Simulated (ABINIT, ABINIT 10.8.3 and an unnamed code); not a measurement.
# Cl (Cmce): one GW calculation in two programs

Wanted: a cross-check of GW on Cl (Cmce) between programs and kinds of potentials.

Method: PBE and many-body steps on it, plane waves, in ABINIT 10.8.3 and the unnamed code.

## Step 1: Starting point

The structure is orthorhombic, space group Cmce (No. 64). Conventional cell: a = 6.290 Å, b = 4.500 Å, c = 8.210 Å, α = 90.00°, β = 90.00°, γ = 90.00°. Nearest to Cl lie 1 Cl at 2.02 Å.

The cell and positions come from the Crystallography Open Database and are kept as given unless a step says otherwise.

## Step 2: Empty states on the mesh, 4×4×2 mesh, 768 bands

This step: ABINIT 10.8.3; DFT, PBE, plane waves, norm-conserving pseudopotentials.

The sums over transitions need many empty states on a uniform mesh; this step solves for them.

run.abi reads:

```
acell 3*1.0 Angstrom
rprim 
  3.145000000000 -2.250000000000 0.000000000000
  3.145000000000 2.250000000000 0.000000000000
  0.000000000000 0.000000000000 8.210000000000
ntypat 1
znucl 17
natom 4
typat 1 1 1 1
xred 
  0.870000000000 0.130000000000 0.100000000000
  0.630000000000 0.370000000000 0.600000000000
  0.130000000000 0.870000000000 0.900000000000
  0.370000000000 0.630000000000 0.400000000000
pp_dirpath "pseudos"
pseudos "Cl.upf"
ecut 25
ngkpt 4 4 2
nshiftk 1
shiftk 0 0 0
kptopt 1
chksymbreak 0
irdden 1
istwfk *1
nband 768
prtvol 0
optdriver 6
gwr_task "HDIAGO"
paral_kgb 0
occopt 1
indata_prefix "in"
outdata_prefix "out"
tmpdata_prefix "tmp"
```

Run with:

```
$ OMP_NUM_THREADS=1 mpirun -n 4 abinit run.abi > log
```

The log of the run:

```text
.Version 10.8.3 of ABINIT. v10.8.2 released Aug 2026.

 Symmetries : space group Cm c a (# 64); Bravais oC (1-face-center ortho.)
[... echo of the input left out ...]
== DATASET  1 ==================================================================
-   mpi_nproc: 4, omp_nthreads: 1 (-1 if OMP is not activated)

--- !DatasetInfo
iteration_state: {dtset: 1, }
dimensions: {natom: 4, nkpt: 14, mband: 768, nsppol: 1, nspinor: 1, nspden: 1, mpw: 4726, }
cutoff_energies: {ecut:  25.0, pawecutdg:  -1.0, }
[...]
Indirect band gap semiconductor
 Fundamental gap:     2.469 (eV)
   VBM:    -0.824 (eV) at k: [ 5.0000E-01,  5.0000E-01,  0.0000E+00]
   CBM:     1.645 (eV) at k: [ 0.0000E+00,  0.0000E+00,  0.0000E+00]
 Direct gap:         2.525 (eV) at k: [ 0.0000E+00,  0.0000E+00,  0.0000E+00]

== END DATASET(S) ==============================================================
================================================================================

 -outvars: echo values of variables after computation  --------
           etotal      0.0000000000E+00
            nband         768
             nkpt          14
          spgroup          64
 [... the other variables as echoed above ...]

 Calculation completed.
```

Wall time 4.9 min (4 MPI ranks of Arm Neoverse V1, shared host); peak memory 5.1 GiB.

This step gave:

* gap: 2.469 eV
* k of the valence top: 0.5, 0.5, 0
* k of the conduction bottom: 0, 0, 0
* least direct gap: 2.525 eV
* k points computed: 14
* lowest point of the top converged band, above the valence top: 193.1638 eV

On this mesh the gap is 2.469 eV.

The density comes from a self-consistent run that is not shown.

## Step 3: Screening, 4×4×2 mesh, 318 bands, screening to 176.9 eV

The RPA dielectric matrix is built and inverted for each q.

This step: RPA screening on PBE, plane waves, norm-conserving pseudopotentials.

Edit run.abi of step 2 so:

```diff
@@ -22,10 +22,11 @@
 chksymbreak 0
-irdden 1
 istwfk *1
-nband 768
-prtvol 0
-optdriver 6
-gwr_task "HDIAGO"
-paral_kgb 0
 occopt 1
+irdwfk 1
+optdriver 3
+nband 318
+ecuteps 6.5
+inclvkb 2
+awtr 1
+symchi 1
 indata_prefix "in"
```

The log of the run:

```text
.Version 10.8.3 of ABINIT. v10.8.2 released Aug 2026.

 Symmetries : space group Cm c a (# 64); Bravais oC (1-face-center ortho.)
[... echo of the input left out ...]
== DATASET  1 ==================================================================
-   mpi_nproc: 4, omp_nthreads: 1 (-1 if OMP is not activated)

--- !DatasetInfo
iteration_state: {dtset: 1, }
dimensions: {natom: 4, nkpt: 14, mband: 318, nsppol: 1, nspinor: 1, nspden: 1, mpw: 4726, }
cutoff_energies: {ecut:  25.0, pawecutdg:  -1.0, }
electrons: {nelect:   2.80000000E+01, charge:   0.00000000E+00, occopt:   1.00000000E+00, tsmear:   1.00000000E-02, }

 SCREENING: Calculation of the susceptibility and dielectric matrices

 Based on a program developped by R.W. Godby, V. Olevano, G. Onida, and L. Reining.
 Incorporated in ABINIT by V. Olevano, G.-M. Rignanese, and M. Torrent.
.Using double precision arithmetic ; gwpc =  8

[... cell and pseudopotentials left out ...]
--------------------------------------------------------------------------------

 ==== K-mesh for the wavefunctions ====
 Number of points in the irreducible wedge :    14
[... list of points left out ...]
 Together with  8 symmetry operations and time-reversal symmetry
 yields    32 points in the full Brillouin Zone.

 ==== Q-mesh for the screening function ====
 Number of points in the irreducible wedge :    14
[... list of points left out ...]
 Together with  8 symmetry operations and time-reversal symmetry
 yields    32 points in the full Brillouin Zone.

 setmesh: FFT mesh size selected  =    30x   30x   60
          total number of points  =        54000

 vcoul_init : cutoff-mode = AUXILIARY_FUNCTION
 q-points for optical limit:   1
     1)      0.000010    0.000020    0.000030

- screening: taking advantage of time-reversal symmetry
- Maximum band index for partially occupied states nbvw = 14
- Remaining bands to be divided among processors   nbcw = 304
- Number of bands treated by each node ~76

 Number of electrons calculated from density =   28.0000; Expected =   28.0000
 average of density, n =  0.035710
 r_s =    1.8838
 omega_plasma =   18.2284 [eV]

 calculating chi0 at frequencies [eV] :
  1    0.000000E+00    0.000000E+00
  2    0.000000E+00    1.822838E+01

--------------------------------------------------------------------------------
  q-point number  1        q = ( 0.000000, 0.000000, 0.000000) [r.l.u.]
--------------------------------------------------------------------------------
[... chi0 elements left out ...]
 For q-point:  0.000010 0.000020 0.000030
  dielectric constant =   2.8107
  dielectric constant without local fields =   3.4622

  Average fulfillment of the sum rule on Im[epsilon] for q-point    1 :     83.09  [%]
[... wings left out ...]
  q-point number  2        q = ( 0.250000, 0.000000, 0.000000) [r.l.u.]
--------------------------------------------------------------------------------
[... chi0 elements left out ...]
  Average fulfillment of the sum rule on Im[epsilon] for q-point    2 :     84.55  [%]

 [... 12 further q-points ...]
```

Wall time 11 min (4 MPI ranks); peak memory 4.9 GiB.

Numbers from this step:

- ε∞ with local fields, on this mesh, along the program's q direction: 2.811
- the same without local fields: 3.462
- plasma frequency: 18.23 eV
- plane waves in the screening matrix: 611

Local fields lower ε∞ by 19 %. On a Γ-centred mesh this coarse the value itself is usually too large, while a short band sum pulls it down.

## Step 4: ABINIT, norm-conserving, Godby-Needs plasmon pole

The self-energy is evaluated for the states that the input lists, and the levels follow from it, in one-shot runs by the linearised quasiparticle equation.

This step: G0W0 on PBE, plane waves, norm-conserving pseudopotentials.

Edit run.abi of step 3 so:

```diff
@@ -25,8 +25,17 @@
 irdwfk 1
-optdriver 3
+optdriver 4
 nband 318
+gwcalctyp 0
+ecutsigx 25
+symsigma 1
+nkptgw 2
+kptgw 
+  0.5000000000 0.5000000000 0.0000000000
+  0.0000000000 0.0000000000 0.0000000000
+bdgw 
+  13 16
+  13 16
 ecuteps 6.5
-inclvkb 2
-awtr 1
-symchi 1
+irdscr 1
+ppmodel 1
 indata_prefix "in"
```

The log of the run:

```text
.Version 10.8.3 of ABINIT. v10.8.2 released Aug 2026.

 Symmetries : space group Cm c a (# 64); Bravais oC (1-face-center ortho.)
[... echo of the input left out ...]
== DATASET  1 ==================================================================
-   mpi_nproc: 4, omp_nthreads: 1 (-1 if OMP is not activated)

--- !DatasetInfo
iteration_state: {dtset: 1, }
dimensions: {natom: 4, nkpt: 14, mband: 318, nsppol: 1, nspinor: 1, nspden: 1, mpw: 4726, }
cutoff_energies: {ecut:  25.0, pawecutdg:  -1.0, }
electrons: {nelect:   2.80000000E+01, charge:   0.00000000E+00, occopt:   1.00000000E+00, tsmear:   1.00000000E-02, }

 SIGMA: Calculation of the GW corrections

 Based on a program developped by R.W. Godby, V. Olevano, G. Onida, and L. Reining.
 Incorporated in ABINIT by V. Olevano, G.-M. Rignanese, and M. Torrent.
.Using double precision arithmetic ; gwpc =  8

[... cell and pseudopotentials left out ...]
--------------------------------------------------------------------------------

 ==== K-mesh for the wavefunctions ====
 Number of points in the irreducible wedge :    14
[... list of points left out ...]
 Together with  8 symmetry operations and time-reversal symmetry
 yields    32 points in the full Brillouin Zone.

 ==== Q-mesh for screening function ====
 Number of points in the irreducible wedge :    14
[... list of points left out ...]
 Together with  8 symmetry operations and time-reversal symmetry
 yields    32 points in the full Brillouin Zone.

 vcoul_init : cutoff-mode = AUXILIARY_FUNCTION
 q-points for optical limit:   1
     1)      0.000010    0.000020    0.000030
 setmesh: FFT mesh size selected  =    36x   36x   72
          total number of points  =        93312

 Number of electrons calculated from density =   28.0000; Expected =   28.0000
 average of density, n =  0.035710
 r_s =    1.8838
 omega_plasma =   18.2284 [eV]

 === KS Band Gaps ===
  >>>> For spin  1
   Minimum direct gap =   2.5251 [eV], located at k-point      :   0.0000  0.0000  0.0000
   Fundamental gap    =   2.4691 [eV], Top of valence bands at :   0.5000  0.5000  0.0000
                                       Bottom of conduction at :   0.0000  0.0000  0.0000
 SIGMA fundamental parameters:
 PLASMON POLE MODEL  1
 number of plane-waves for SigmaX                 4675
 number of plane-waves for SigmaC and W            611
 number of plane-waves for wavefunctions          4675
 number of bands                                   318
 number of independent spin polarizations            1
 number of spinorial components                      1
 number of k-points in IBZ                          14
 number of q-points in IBZ                          14
 number of symmetry operations                       8
 number of k-points in BZ                           32
 number of q-points in BZ                           32
 number of frequencies for dSigma/dE                 9
 frequency step for dSigma/dE [eV]                0.25
 number of omega for Sigma on real axis              0
 max omega for Sigma on real axis  [eV]           0.00
 zcut for avoiding poles [eV]                     0.10

 EPSILON^-1 parameters (SCR file):
 dimension of the eps^-1 matrix on file            611
 dimension of the eps^-1 matrix used               611
 number of plane-waves for wavefunctions          4675
 number of bands                                   318
 number of q-points in IBZ                          14
 number of frequencies                               2
 number of real frequencies                          1
 number of imag frequencies                          1

 matrix elements of self-energy operator (all in [eV])

 Perturbative Calculation

--- !SelfEnergy_ee
iteration_state: {dtset: 1, }
kpoint     : [   0.500,    0.500,    0.000, ]
spin       : 1
KS_gap     :    2.546
QP_gap     :    5.755
Delta_QP_KS:    3.209
data: !SigmaeeData |
     Band     E0 <VxcDFT>   SigX SigC(E0)      Z dSigC/dE  Sig(E)    E-E0       E
       13  -1.186 -14.321 -18.741   2.245   0.785  -0.274 -16.028  -1.707  -2.893
       14  -0.824 -14.674 -19.122   2.207   0.789  -0.268 -16.442  -1.768  -2.592
       15   1.722 -14.106  -8.998  -3.282   0.789  -0.267 -12.665   1.441   3.163
       16   1.912 -14.243  -9.064  -3.302   0.787  -0.270 -12.766   1.477   3.390

--- !SelfEnergy_ee
iteration_state: {dtset: 1, }
kpoint     : [   0.000,    0.000,    0.000, ]
spin       : 1
KS_gap     :    2.525
QP_gap     :    5.671
Delta_QP_KS:    3.146
data: !SigmaeeData |
     Band     E0 <VxcDFT>   SigX SigC(E0)      Z dSigC/dE  Sig(E)    E-E0       E
       13  -0.970 -14.511 -19.022   2.242   0.789  -0.268 -16.300  -1.789  -2.759
       14  -0.880 -14.708 -19.184   2.239   0.788  -0.269 -16.471  -1.763  -2.643
       15   1.645 -13.980  -8.981  -3.250   0.791  -0.264 -12.596   1.383   3.029
       16   2.208 -14.626  -9.222  -3.447   0.783  -0.277 -13.093   1.533   3.740

== END DATASET(S) ==============================================================
================================================================================

 -outvars: echo values of variables after computation  --------
           etotal      0.0000000000E+00
            nband         318
             nkpt          14
          spgroup          64
 [... the other variables as echoed above ...]

 Calculation completed.
```

It took 2.7 min on 4 MPI ranks; peak memory 5.5 GiB; 11 min of CPU time.

This step gave:

| Property | Result |
| --- | --- |
| G0W0 gap on the points computed | 5.621 eV |
| starting gap on the mesh | 2.469 eV |
| k of the valence top | 0.5, 0.5, 0 |
| k of the conduction bottom | 0, 0, 0 |
| Z at the valence top | 0.789 |
| Z at the conduction bottom | 0.791 |
| least direct G0W0 gap on the computed points | 5.672 eV |

The gap on the mesh goes from 2.47 eV to 5.62 eV, a correction of +3.15 eV.

## Step 5: Screening, 4×4×2 mesh, 318 bands, screening to 176.9 eV

This step: RPA screening on PBE, plane waves, norm-conserving pseudopotentials.

Edit run.abi of step 4 so:

```diff
@@ -25,17 +25,14 @@
 irdwfk 1
-optdriver 4
+optdriver 3
 nband 318
-gwcalctyp 0
-ecutsigx 25
-symsigma 1
-nkptgw 2
-kptgw 
-  0.5000000000 0.5000000000 0.0000000000
-  0.0000000000 0.0000000000 0.0000000000
-bdgw 
-  13 16
-  13 16
 ecuteps 6.5
-irdscr 1
-ppmodel 1
+inclvkb 2
+awtr 1
+symchi 1
+gwcalctyp 2
+nfreqre 16
+freqremax 40 eV
+nfreqim 8
+spmeth 1
+nomegasf 120
 indata_prefix "in"
```

The log of the run:

```text
.Version 10.8.3 of ABINIT. v10.8.2 released Aug 2026.

 Symmetries : space group Cm c a (# 64); Bravais oC (1-face-center ortho.)
[... echo of the input left out ...]
== DATASET  1 ==================================================================
-   mpi_nproc: 4, omp_nthreads: 1 (-1 if OMP is not activated)

--- !DatasetInfo
iteration_state: {dtset: 1, }
dimensions: {natom: 4, nkpt: 14, mband: 318, nsppol: 1, nspinor: 1, nspden: 1, mpw: 4726, }
cutoff_energies: {ecut:  25.0, pawecutdg:  -1.0, }
electrons: {nelect:   2.80000000E+01, charge:   0.00000000E+00, occopt:   1.00000000E+00, tsmear:   1.00000000E-02, }

 SCREENING: Calculation of the susceptibility and dielectric matrices

 Based on a program developped by R.W. Godby, V. Olevano, G. Onida, and L. Reining.
 Incorporated in ABINIT by V. Olevano, G.-M. Rignanese, and M. Torrent.
.Using double precision arithmetic ; gwpc =  8

[... cell and pseudopotentials left out ...]
--------------------------------------------------------------------------------

 ==== K-mesh for the wavefunctions ====
 Number of points in the irreducible wedge :    14
[... list of points left out ...]
 Together with  8 symmetry operations and time-reversal symmetry
 yields    32 points in the full Brillouin Zone.

 ==== Q-mesh for the screening function ====
 Number of points in the irreducible wedge :    14
[... list of points left out ...]
 Together with  8 symmetry operations and time-reversal symmetry
 yields    32 points in the full Brillouin Zone.

 setmesh: FFT mesh size selected  =    30x   30x   60
          total number of points  =        54000

 vcoul_init : cutoff-mode = AUXILIARY_FUNCTION
 q-points for optical limit:   1
     1)      0.000010    0.000020    0.000030

- screening: taking advantage of time-reversal symmetry
- Maximum band index for partially occupied states nbvw = 14
- Remaining bands to be divided among processors   nbcw = 304
- Number of bands treated by each node ~76

 Number of electrons calculated from density =   28.0000; Expected =   28.0000
 average of density, n =  0.035710
 r_s =    1.8838
 omega_plasma =   18.2284 [eV]

 calculating chi0 at frequencies [eV] :
  1    0.000000E+00    0.000000E+00
  2    2.666667E+00    0.000000E+00
  3    5.333333E+00    0.000000E+00
[...]
23    0.000000E+00    4.642452E+01
 24    0.000000E+00    6.536623E+01

--------------------------------------------------------------------------------
  q-point number  1        q = ( 0.000000, 0.000000, 0.000000) [r.l.u.]
--------------------------------------------------------------------------------
[... chi0 elements left out ...]
  [... further frequencies ...]

 No. of calculated frequencies >  15, stop printing
 For q-point:  0.000010 0.000020 0.000030
  dielectric constant =   2.8430
  dielectric constant without local fields =   3.4999

  Average fulfillment of the sum rule on Im[epsilon] for q-point    1 :     83.10  [%]
[... wings left out ...]
  q-point number  2        q = ( 0.250000, 0.000000, 0.000000) [r.l.u.]
--------------------------------------------------------------------------------
[... chi0 elements left out ...]
  [... further frequencies ...]

 No. of calculated frequencies >  15, stop printing
  Average fulfillment of the sum rule on Im[epsilon] for q-point    2 :     84.56  [%]

 [... 12 further q-points ...]
```

It took 18 min on 4 MPI ranks; peak memory 6.4 GiB; 72 min of CPU time.

Numbers from this step:

```yaml
eps_infinity_with_local_fields_on_this_mesh_along_the_program_s_q_direction: 2.843
the_same_without_local_fields: 3.500
plasma_frequency: 18.23 eV
plane_waves_in_the_screening_matrix: 611
```

(Continued in part 2 of 2.)

[Paths, hosts, dates, memory and timing lines, banners, echoed tables and standing remarks are left out of the program output.]

[Logs are printed without paths, hosts, clocks, repeated set-up lines and the standing remarks that a program may print on its own settings, such as how far it seeks lower states.]

[Runs of the session that timed out or met a known fault of the program may be left out.]

[Hosts, paths, dates, database ids (printed as entryN), source tags and the programs' standing remarks are cut or masked in the printed files.]

[G0W0 gaps are taken among the corrected bands and points alone; a level outside them can change the order at an edge.]

[Where the unnamed code stands beside ABINIT at settings called matched, ABINIT's density can come from a denser mesh and the files from another edition; pairs whose starting gaps differed by over 0.03 eV were left out, so agreement reads better than it is.]
